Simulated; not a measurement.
# Ti3AlN (Pm-3m): a soft mode frozen in, part 2 of 3

Aim: this structure of Ti3AlN (Pm-3m) is to be tested for unstable modes, and one is followed downhill.

DFT PBEsol, scalar-relativistic, plane waves, PAW; PAW set soft_1.

So far, highest frequency on the path or at a solved wavevector (cm⁻¹): step 2 (phonons on a q mesh) 659. Also lowest frequency on the path (cm⁻¹): step 2 -108.

## (4) The mode frozen in, largest atomic shift 0.22 Å

The atoms are moved along the unstable eigenvector, the largest shift by 0.22 Å, with the cell fixed.

Input file input.yaml:

```yaml
crystal:
  lattice:
    - [-4.0851116483, 0.0, 0.0]
    - [0.0, -4.0851116483, -4.0851116483]
    - [0.0, -4.0851116483, 4.0851116483]
  atoms:
    - { symbol: Ti, position: [0.5, 0.2230729514, 0.7769270486] }
    - { symbol: Ti, position: [0.5, 0.7769270486, 0.2230729514] }
    - { symbol: Ti, position: [0.5, 0.7230729514, 0.7230729514] }
    - { symbol: Ti, position: [0.5, 0.2769270486, 0.2769270486] }
    - { symbol: Ti, position: [0.0, 0.0, 0.5] }
    - { symbol: Ti, position: [0.0, 0.5, 0.0] }
    - { symbol: Al, position: [1.0, 1.0, 0.0] }
    - { symbol: Al, position: [1.0, 0.5, 0.5] }
    - { symbol: "N", position: [0.5, 0.0, 0.5] }
    - { symbol: "N", position: [0.5, 0.5, 0.0] }
kpoints:
  mp_grid: { grid: [10, 6, 6] }
hamiltonian:
  xc: pbesol
  pseudopotentials: { kind: paw, paw: { folder: soft_1 }, xc_functional: pbe }
scf:
  occupations: { method: methfessel_paxton, width: 0.2 }
output:
  forces: true
  stress: true
  eigenvalues: true
```

Command:

```bash
$ dft run input.yaml --threads 4 --pin off --max-ram 10240MiB --backend cpu --events-out ev --progress --plain --runs-dir out
```

Numbers of over 12 decimals in the logs are rounded to 6 here.

The log of the run:

```text
[...]
Crystal: 10 atoms, lattice volume = 136.346 Å³
Basis set: ecut = 420 eV, 2713 PW (Γ), exchange–correlation on 60×80×80 points (8 copies of the dense FFT grid, shifted against one another)
Bands: 54, of which v1, the nominal top of the filled ones, is band 44 counted from 1 (43 counted from 0)
Symmetry: 16 space group operations
[...]
k-points: 60 of 360
[...]
k-point 0: bands = [... 40 lower, 11.4729, 11.7040, 13.2351, 13.2351, 13.3161, 13.3161, 14.0592, 14.4012, ... 6 higher]
  k-point 1: bands = [... 40 lower, 11.5671, 11.6921, 13.0441, 13.0882, 13.2754, 13.4130, 14.1450, 14.2742, ... 6 higher]
  k-point 2: bands = [... 40 lower, 11.8125, 11.8489, 12.6291, 12.6601, 13.3911, 13.7291, 13.8270, 14.2582, ... 6 higher]
  k-point 59: bands = [... 40 lower, 12.8261, 12.8261, 13.2678, 13.2678, 13.4835, 13.4835, 13.5200, 13.5200, ... 6 higher]
[key lines of the parts left out:]
SCF converged after 8 iterations
Free energy (F): -16659.951969 eV
Fermi energy:    13.291168 eV
P = ⅓ Tr σ = -0.4670 GPa (-4.670 kbar)
```

Elapsed: 7.9 s, on 4 threads of Arm Neoverse V1, shared host; peak memory 0.7 GiB; 31 s of CPU time.

Numbers from this step:

```yaml
pressure: -0.4670 GPa
energy_from_the_undistorted_cell: -8.246 meV/atom
```

The energy, extrapolated to zero smearing, is -8.25 meV/atom against the undistorted cell.

The run ends at a pressure of -0.47 GPa, with forces up to 0.023 eV/Å.

## (5) Energy along the mode, all amplitudes (two of the runs are shown above)

An imaginary frequency means negative curvature, so the energy should fall and then rise again as anharmonic terms take over.

Numbers from this step:

```yaml
depth_at_the_lowest_point_sampled: 8.246 meV/atom
largest_atomic_shift_at_that_point: 0.22 Å
```

Energy from the parent against largest atomic shift:

```
largest atomic shift (Å)  energy from the parent (meV/atom)
                   0.000                                  0
                   0.040                             -0.635
                   0.080                              -2.37
                   0.140                              -5.87
                   0.220                              -8.25
                   0.320                               1.12
                   0.450                               49.9
```

Displacement at unit largest shift by atom:

```
atom  x (Å)  y (Å)  z (Å)  size
 Ti1   0.00   0.00   1.00  1.00
 Ti2   0.00   0.00  -1.00  1.00
 Ti3   0.00   1.00   0.00  1.00
 Ti4   0.00  -1.00   0.00  1.00
 Ti5   0.00   0.00   0.00  0.00
 Ti6   0.00   0.00   0.00  0.00
 Al7   0.00   0.00   0.00  0.00
 Al8   0.00   0.00   0.00  0.00
  N9   0.00   0.00   0.00  0.00
 N10   0.00   0.00   0.00  0.00
```

The lowest of the steps tried is at 0.22 Å, 8.25 meV/atom below the parent; the bottom of the well need not coincide with a step.

## (6) Relaxing from the distorted cell

Starting from the lowest point found, all atoms and the cell are let go, so that strain and other modes of the same symmetry can join in.

Edit input.yaml of step 4 so:

```diff
@@ -27 +27,10 @@
   eigenvalues: true
+  write_density: true
+  write_potential: true
+  elf: true
+  volumetric_format: npy
+relax:
+  adjacent_minimum: "off"
+  f_tol: 0.002
+  max_steps: 120
+  cell: { stress_tol: 0.03 }
```

The log of the run:

```text
[...]
Crystal: 10 atoms, lattice volume = 136.346 Å³
Basis set: ecut = 420 eV, 2713 PW (Γ), exchange–correlation on 60×80×80 points (8 copies of the dense FFT grid, shifted against one another)
Bands: 54, of which v1, the nominal top of the filled ones, is band 44 counted from 1 (43 counted from 0)
Symmetry: 16 space group operations
[...]
k-points: 60 of 360
[...]
SCF iter   1: F=—  HF=-16660.628625 eV  |F-HF|=—  |Δ(HF+E_count)|=         —  Δρ=4.06e-2  dr2=2.44e0  ethr=3.10e-3  ⟨swp⟩=5.2  Hψ=10837  notcnv=0
[...]
SCF iter   8: F=-16659.951969 eV  HF=-16659.951969 eV  |F-HF|=3.13e-8  |Δ(HF+E_count)|=   9.33e-8  S|Δr|=    0.00e0  Δρ=4.70e-6  dr2=4.29e-8  ethr=1.14e-10  ⟨swp⟩=12.6  Hψ=19886  notcnv=0
SCF 1 converged in 8 iterations: F = -16659.951969 eV  dr2 = 4.29e-8
[...]
relax step   1: F+E_penalty+E_count = -16659.95196850 eV  Δ(F+E_penalty+E_count) = +0.000e0 eV  max|allowed force component| = 2.322e-2 eV/Å  Δτ_max = 0.0000 Å  P = -0.467 GPa  Ω = 136.346 Å³  (8 SCF iters, dr2 threshold 1.00e-7 eV, accepted)
Crystal: 10 atoms, lattice volume = 135.930 Å³
Basis set: ecut = 420 eV, 2681 PW (Γ), exchange–correlation on 60×80×80 points (8 copies of the dense FFT grid, shifted against one another)
[...]
SCF iter   4: F=-16659.956899 eV  HF=-16659.956899 eV  |F-HF|=3.51e-7  |Δ(HF+E_count)|=   2.38e-6  S|Δr|=    0.00e0  Δρ=2.39e-5  dr2=7.02e-7  ethr=1.14e-9  ⟨swp⟩=6.7  Hψ=20663  notcnv=0
the search or the solves at the SCF's close seem to have found levels that the self-consistency loop had missed (the run counts 1). By its estimate they hold under 1e-12 electrons; where the run keeps them, the occupations were computed again with them
SCF 2 converged in 4 iterations: F = -16659.956899 eV  dr2 = 7.02e-7
relax step   2: F+E_penalty+E_count = -16659.95689897 eV  Δ(F+E_penalty+E_count) = -4.930e-3 eV  max|allowed force component| = 5.535e-3 eV/Å  Δτ_max = 0.0007 Å  P = +0.053 GPa  Ω = 135.930 Å³  energy of the carried Pulay correction = +2.913e-4 eV  (4 SCF iters, dr2 threshold 1.00e-6 eV, accepted)
Crystal: 10 atoms, lattice volume = 135.824 Å³
Basis set: ecut = 420 eV, 2649 PW (Γ), exchange–correlation on 60×80×80 points (8 copies of the dense FFT grid, shifted against one another)
[...]
SCF iter   5: F=-16659.963473 eV  HF=-16659.963473 eV  |F-HF|=3.26e-8  |Δ(HF+E_count)|=   1.40e-7  S|Δr|=    0.00e0  Δρ=7.94e-6  dr2=7.51e-8  ethr=1.14e-9  ⟨swp⟩=8.9  Hψ=20530  notcnv=0
SCF 3 converged in 5 iterations: F = -16659.963473 eV  dr2 = 7.51e-8
[...]
relax step   3: F+E_penalty+E_count = -16659.96347273 eV  Δ(F+E_penalty+E_count) = -6.574e-3 eV  max|allowed force component| = 2.281e-2 eV/Å  Δτ_max = 0.0027 Å  P = +0.187 GPa  Ω = 135.824 Å³  energy of the carried Pulay correction = +3.661e-4 eV  (5 SCF iters, dr2 threshold 1.00e-6 eV, accepted)
[...]
relax step   4: F+E_penalty+E_count = -16659.96442827 eV  Δ(F+E_penalty+E_count) = -9.555e-4 eV  max|allowed force component| = 1.812e-2 eV/Å  Δτ_max = 0.0060 Å  P = -0.007 GPa  Ω = 135.973 Å³  energy of the carried Pulay correction = +2.612e-4 eV  (5 SCF iters, dr2 threshold 4.18e-7 eV, accepted)
[...]
relax step   5: F+E_penalty+E_count = -16659.96461068 eV  Δ(F+E_penalty+E_count) = -1.824e-4 eV  max|allowed force component| = 1.167e-2 eV/Å  Δτ_max = 0.0101 Å  P = +0.032 GPa  Ω = 135.915 Å³  energy of the carried Pulay correction = +3.021e-4 eV  (6 SCF iters, dr2 threshold 2.05e-8 eV, accepted)
[...]
relax step   6: F+E_penalty+E_count = -16659.96467381 eV  Δ(F+E_penalty+E_count) = -6.313e-5 eV  max|allowed force component| = 3.692e-4 eV/Å  Δτ_max = 0.0033 Å  P = +0.001 GPa  Ω = 135.950 Å³  energy of the carried Pulay correction = +2.775e-4 eV  (5 SCF iters, dr2 threshold 1.82e-8 eV, accepted)
[...]
SCF iter   6: F=-16659.964556 eV  HF=-16659.964556 eV  |F-HF|=3.64e-12  |Δ(HF+E_count)|=  3.64e-12  S|Δr|=    0.00e0  Δρ=6.24e-8  dr2=3.57e-12  ethr=1.00e-12  ⟨swp⟩=5.0  Hψ=12833  notcnv=0
SCF 7 converged in 6 iterations: F = -16659.964556 eV  dr2 = 3.57e-12
[...]
relax step   7: F+E_penalty+E_count = -16659.96455623 eV  Δ(F+E_penalty+E_count) = +1.176e-4 eV  max|allowed force component| = 4.187e-4 eV/Å  Δτ_max = 0.0000 Å  P = +0.000 GPa  Ω = 135.950 Å³  stress off target by 1.74e-2 GPa  SCF on the basis re-selected at this cell (its energy is not comparable with the rows above)  (6 SCF iters)
basis re-selected at this cell: Δ(F+E_penalty+E_count) = +1.176e-4 eV, ΔP = -0.001 GPa vs the last step (what re-selecting the basis moved, of the pressure what is left beyond the Pulay correction that the steps carried, after the strain that the cell walked since its last selection, with what the two solves' SCF thresholds leave and, on support functions, any second-order correction that the steps lacked; it is no m [...]
SCF converged after 6 iterations
[...]
Free energy (F): -16659.964556 eV
[...]
Internal energy: -16659.975214 eV  (E = F + TS)
E sigma→0 (E₀):  -16659.967221 eV
Entropy (-TS):   0.010657 eV (1.066 meV/atom)
Fermi energy:    13.329308 eV
[...]
--- Forces (eV/Å), atoms counted from 1 ---
  atom   1  Ti    -0.00000000    -0.00000000    -0.00041868
  atom   2  Ti     0.00000000     0.00000000     0.00041868
  atom   3  Ti     0.00000000    -0.00041868    -0.00000000
  atom   4  Ti    -0.00000000     0.00041868     0.00000000
  atom   5  Ti     0.00000000    -0.00000000     0.00000000
  atom   6  Ti     0.00000000    -0.00000000     0.00000000
  atom   7  Al     0.00000000     0.00000000     0.00000000
  atom   8  Al     0.00000000    -0.00000000    -0.00000000
  atom   9  N      0.00000000     0.00000000     0.00000000
  atom  10  N      0.00000000     0.00000000    -0.00000000
  max |Σ_I F_I| component: 6.94e-18 eV/Å
--- Stress (GPa, compression-positive) ---
        0.017374      -0.000000       0.000000
       -0.000000      -0.008490       0.000000
        0.000000       0.000000      -0.008490
  P = ⅓ Tr σ = 0.0001 GPa (0.001 kbar)
--- Band table (eV; the first three rows and the last of 60) ---
  k-point 0: bands = [... 40 lower, 11.5017, 11.7966, 13.2288, 13.2288, 13.3748, 13.3748, 14.1942, 14.3332, ... 6 higher]
  k-point 1: bands = [... 40 lower, 11.5919, 11.7776, 13.0500, 13.1468, 13.2828, 13.4868, 14.1522, 14.3901, ... 6 higher]
  k-point 2: bands = [... 40 lower, 11.8398, 11.8967, 12.6503, 12.7149, 13.4300, 13.8372, 13.8836, 14.2741, ... 6 higher]
  k-point 59: bands = [... 40 lower, 12.8371, 12.8371, 13.3539, 13.3539, 13.4456, 13.4456, 13.6260, 13.6260, ... 6 higher]
--- Relaxed structure (6 steps of the walk, 6 accepted, 1 SCFs on fresh bases) ---
  F+E_penalty+E_count = -16659.96455623 eV   max|allowed force component| = 4.187e-4 eV/Å   (the final SCF, on the basis selected at the relaxed cell)
  cell:  # Å, volume = 135.9500 Å³
    - [-4.148868, 0, 0]
    - [0, -4.047714, -4.047714]
    - [0, -4.047714, 4.047714]
  atoms:
    - { symbol: Ti, position: [0.5, 0.221265, 0.778735] }
    - { symbol: Ti, position: [0.5, 0.778735, 0.221265] }
    - { symbol: Ti, position: [0.5, 0.721265, 0.721265] }
    - { symbol: Ti, position: [0.5, 0.278735, 0.278735] }
    - { symbol: Ti, position: [0, 0.0, 0.5] }
    - { symbol: Ti, position: [0, 0.5, 0.0] }
    - { symbol: Al, position: [1.0, 1.0, 0.0] }
    - { symbol: Al, position: [1.0, 0.5, 0.5] }
    - { symbol: N, position: [0.5, 0.0, 0.5] }
    - { symbol: N, position: [0.5, 0.5, 0.0] }
```

Run time: 63 s. Hardware: 4 threads; peak memory 0.74 GiB.

The steps of the relaxation:

```
step  energy less that of the first step (eV)  largest force component (eV/Å)  pressure (GPa)  volume (Å³)
   1                                   0.0000                          0.0232           -0.47       136.35
   2                                  -0.0049                          0.0055            0.05       135.93
   3                                  -0.0115                          0.0228            0.19       135.82
   4                                  -0.0125                          0.0181           -0.01       135.97
   5                                  -0.0126                          0.0117            0.03       135.92
   6                                  -0.0127                          0.0004            0.00       135.95
  7*                                  -0.0126                          0.0004            0.00       135.95
```

Relaxation steps marked * repeat the geometry before them on a plane-wave basis chosen anew for their cell, so energy and pressure can jump there.

The run keeps the 16 symmetry operations that it works with, so distortions that break them were not tested.

```
     cell as run  before  after  change
           a (Å)   4.085  4.149  +1.6 %
           b (Å)   5.777  5.724  -0.9 %
           c (Å)   5.777  5.724  -0.9 %
volume (Å³/atom)   13.63  13.60  -0.3 %
```

The atoms that moved most (Å, as changes of fractional coordinates times the final cell):

```
atom     dx      dy      dz  length
 Ti4  0.000  -0.015   0.000   0.015
 Ti2  0.000   0.000  -0.015   0.015
 Ti1  0.000   0.000   0.015   0.015
 Ti3  0.000   0.015   0.000   0.015
```

This step gave:

```
pressure        : 1.31e-4 GPa
volume per atom : 13.60 Å³
```

Electrostatic potential energy in the ac plane at fractional y = 0.000, with atoms of Ti and Al and N within 0.2 Å of it. With pseudopotentials it is smooth inside the atoms' cores, unlike the true potential.

Ten even steps from '0' (-30 eV) to '9' (16 eV), each cell a mean:
```
98679999998668
76689999999766
67899999999976
88999999999998
99999998999999
88999999999988
34789987899864
01478732478621
00267400058510
00257300047400
00368610278620
23689876799853
67899999999987
89999999999999
99999998999999
77899999999987
66789999999866
97679999998768
99679999998679
```
Columns run along a (4.1 Å; values clipped at the 3rd and 97th percentile), rows up along c (5.7 Å). Atoms in or near the plane, at fractional coordinates: Ti at (0.00, 0.50), Al at (0.00, 0.00), N at (0.50, 0.50).

Valence density in the ac plane at fractional y = 0.000, with atoms of Ti and Al and N within 0.2 Å of it. It is the smooth field of the valence electrons, not physical close to the nuclei.

Values in e/Å³, 19 rows by 14 columns, each cell a mean:
```
 0  0  0  0  0  0  0  0  0  0  0  0  0  0
 0  0  0  0  0  0  0  0  0  0  0  0  0  0
 0  0  0  0  0  0  0  0  0  0  0  0  0  0
 0  0  0  0  0  0  0  0  0  0  0  0  0  0
 0  0  0  0  0  0  0  0  0  0  0  0  0  0
 0  0  0  0  0  0  0  0  0  0  0  0  0  0
 1  1  0  0  0  0  1  1  1  0  0  0  1  1
 5  3  1  0  1  1  2  2  2  1  0  0  2  4
10  7  2  1  1  2  3  3  3  1  1  1  4  8
11  8  2  1  1  2  3  3  3  1  1  1  4  9
 7  5  1  1  1  1  2  3  2  1  0  1  3  6
 2  1  1  0  0  1  1  1  1  1  0  0  1  2
 0  0  0  0  0  0  0  0  0  0  0  0  0  0
 0  0  0  0  0  0  0  0  0  0  0  0  0  0
 0  0  0  0  0  0  0  0  0  0  0  0  0  0
 0  0  0  0  0  0  0  0  0  0  0  0  0  0
 0  0  0  0  0  0  0  0  0  0  0  0  0  0
 0  0  0  0  0  0  0  0  0  0  0  0  0  0
 0  0  0  0  0  0  0  0  0  0  0  0  0  0
```
Columns run along a (4.1 Å), rows up along c (5.7 Å). Atoms in or near the plane, at fractional coordinates: Ti at (0.00, 0.50), Al at (0.00, 0.00), N at (0.50, 0.50).

ELF in the ac plane at fractional y = 0.000, with atoms of Ti and Al and N within 0.2 Å of it. It is the smooth field of the valence electrons, not physical close to the nuclei.

Values, 19 rows by 14 columns, each cell a mean:
```
0.16 0.06 0.33 0.61 0.64 0.58 0.51 0.49 0.53 0.60 0.66 0.56 0.18 0.06
0.12 0.22 0.51 0.64 0.60 0.49 0.39 0.37 0.42 0.52 0.63 0.63 0.40 0.18
0.51 0.58 0.66 0.64 0.51 0.37 0.25 0.22 0.28 0.40 0.58 0.66 0.64 0.56
0.60 0.62 0.64 0.59 0.43 0.28 0.18 0.16 0.21 0.32 0.50 0.61 0.64 0.62
0.36 0.40 0.47 0.47 0.36 0.26 0.18 0.17 0.20 0.28 0.41 0.47 0.44 0.39
0.15 0.16 0.23 0.31 0.35 0.36 0.37 0.37 0.37 0.36 0.34 0.29 0.20 0.16
0.41 0.33 0.16 0.17 0.42 0.61 0.72 0.73 0.69 0.58 0.31 0.15 0.22 0.36
0.70 0.67 0.35 0.15 0.51 0.76 0.76 0.72 0.78 0.73 0.32 0.16 0.51 0.68
0.65 0.72 0.51 0.17 0.56 0.77 0.44 0.26 0.61 0.77 0.34 0.23 0.66 0.70
0.61 0.71 0.53 0.17 0.56 0.76 0.35 0.14 0.56 0.77 0.34 0.24 0.67 0.68
0.72 0.72 0.42 0.15 0.53 0.78 0.68 0.60 0.75 0.76 0.33 0.18 0.59 0.72
0.54 0.46 0.21 0.16 0.46 0.68 0.76 0.77 0.75 0.64 0.31 0.14 0.31 0.49
0.17 0.15 0.16 0.25 0.37 0.45 0.51 0.52 0.49 0.43 0.32 0.22 0.15 0.16
0.27 0.31 0.39 0.42 0.35 0.27 0.22 0.21 0.23 0.29 0.39 0.42 0.36 0.29
0.55 0.57 0.59 0.55 0.40 0.26 0.17 0.15 0.19 0.29 0.47 0.57 0.59 0.56
0.57 0.62 0.66 0.63 0.49 0.34 0.22 0.20 0.25 0.37 0.56 0.65 0.65 0.60
0.27 0.37 0.59 0.65 0.57 0.44 0.33 0.30 0.36 0.47 0.61 0.65 0.52 0.33
0.08 0.07 0.37 0.62 0.63 0.56 0.48 0.46 0.51 0.58 0.65 0.58 0.22 0.06
0.57 0.08 0.27 0.59 0.66 0.61 0.55 0.54 0.57 0.62 0.66 0.53 0.12 0.15
```
Columns run along a (4.1 Å), rows up along c (5.7 Å). Atoms in or near the plane, at fractional coordinates: Ti at (0.00, 0.50), Al at (0.00, 0.00), N at (0.50, 0.50).

The distorted start has space group P4/mbm; the relaxation ends in P4/mbm.

## (7) The new phase in its own primitive cell

The relaxed structure is symmetrised, reduced to its primitive cell and relaxed tightly, as its phonons need.

Input file input.yaml:

```yaml
crystal:
  lattice:
    - [5.7243326029, 0.0, 0.0]
    - [0.0, 5.7243326029, 0.0]
    - [0.0, 0.0, 4.1488679938]
  atoms:
    - { symbol: Ti, position: [0.221265075, 0.278734925, 0.5] }
    - { symbol: Ti, position: [0.778734925, 0.721265075, 0.5] }
    - { symbol: Ti, position: [0.721265075, 0.221265075, 0.5] }
    - { symbol: Ti, position: [0.278734925, 0.778734925, 0.5] }
    - { symbol: Ti, position: [0.0, 0.0, 0.0] }
    - { symbol: Ti, position: [0.5, 0.5, 0.0] }
    - { symbol: Al, position: [0.0, 0.5, 0.0] }
    - { symbol: Al, position: [0.5, 0.0, 0.0] }
    - { symbol: "N", position: [0.0, 0.0, 0.5] }
    - { symbol: "N", position: [0.5, 0.5, 0.5] }
kpoints:
  mp_grid: { grid: [6, 6, 8] }
hamiltonian:
  xc: pbesol
  pseudopotentials: { kind: paw, paw: { folder: soft_1 }, xc_functional: pbe }
scf:
  occupations: { method: methfessel_paxton, width: 0.2 }
output:
  forces: true
  stress: true
  eigenvalues: true
relax:
  adjacent_minimum: "off"
  f_tol: 0.001
  max_steps: 60
  cell: { stress_tol: 0.01 }
```

The log of the run:

```text
[...]
Crystal: 10 atoms, lattice volume = 135.950 Å³
Basis set: ecut = 420 eV, 2665 PW (Γ), exchange–correlation on 80×80×60 points (8 copies of the dense FFT grid, shifted against one another)
Bands: 54, of which v1, the nominal top of the filled ones, is band 44 counted from 1 (43 counted from 0)
Symmetry: 16 space group operations
[...]
k-points: 50 of 288
[...]
atoms:
    - { symbol: Ti, position: [0.221281, 0.278719, 0.5] }
    - { symbol: Ti, position: [0.778719, 0.721281, 0.5] }
    - { symbol: Ti, position: [0.721281, 0.221281, 0.5] }
    - { symbol: Ti, position: [0.278719, 0.778719, 0.5] }
    - { symbol: Ti, position: [0, 0, 0.0] }
    - { symbol: Ti, position: [0.5, 0.5, 0.0] }
    - { symbol: Al, position: [0, 0.5, 0.0] }
    - { symbol: Al, position: [0.5, 0, 0.0] }
    - { symbol: N, position: [0, 0, 0.5] }
    - { symbol: N, position: [0.5, 0.5, 0.5] }
[key lines of the parts left out:]
SCF converged after 8 iterations
Free energy (F): -16659.964150 eV
Fermi energy:    13.328870 eV
P = ⅓ Tr σ = -0.0009 GPa (-0.009 kbar)
```

Wall time 20 s (4 threads); peak memory 0.69 GiB.

Little changed from the start: no atom moved by 0.005 Å and no cell edge by 0.1 %.

Numbers from this step:

```
pressure : -9.20e-4 GPa
```

The largest force component left is 0.27 meV/Å and the pressure is -0.001 GPa, within the tolerances set. The cell now holds 13.60 Å³/atom.

[end of part 2 of 3]

[Logs are printed without paths, hosts, clocks, repeated set-up lines and the standing remarks that a program may print on its own settings, such as how far it seeks lower states.]

[Hosts, paths, dates, database ids (printed as entryN), source tags and the programs' standing remarks are cut or masked in the printed files.]
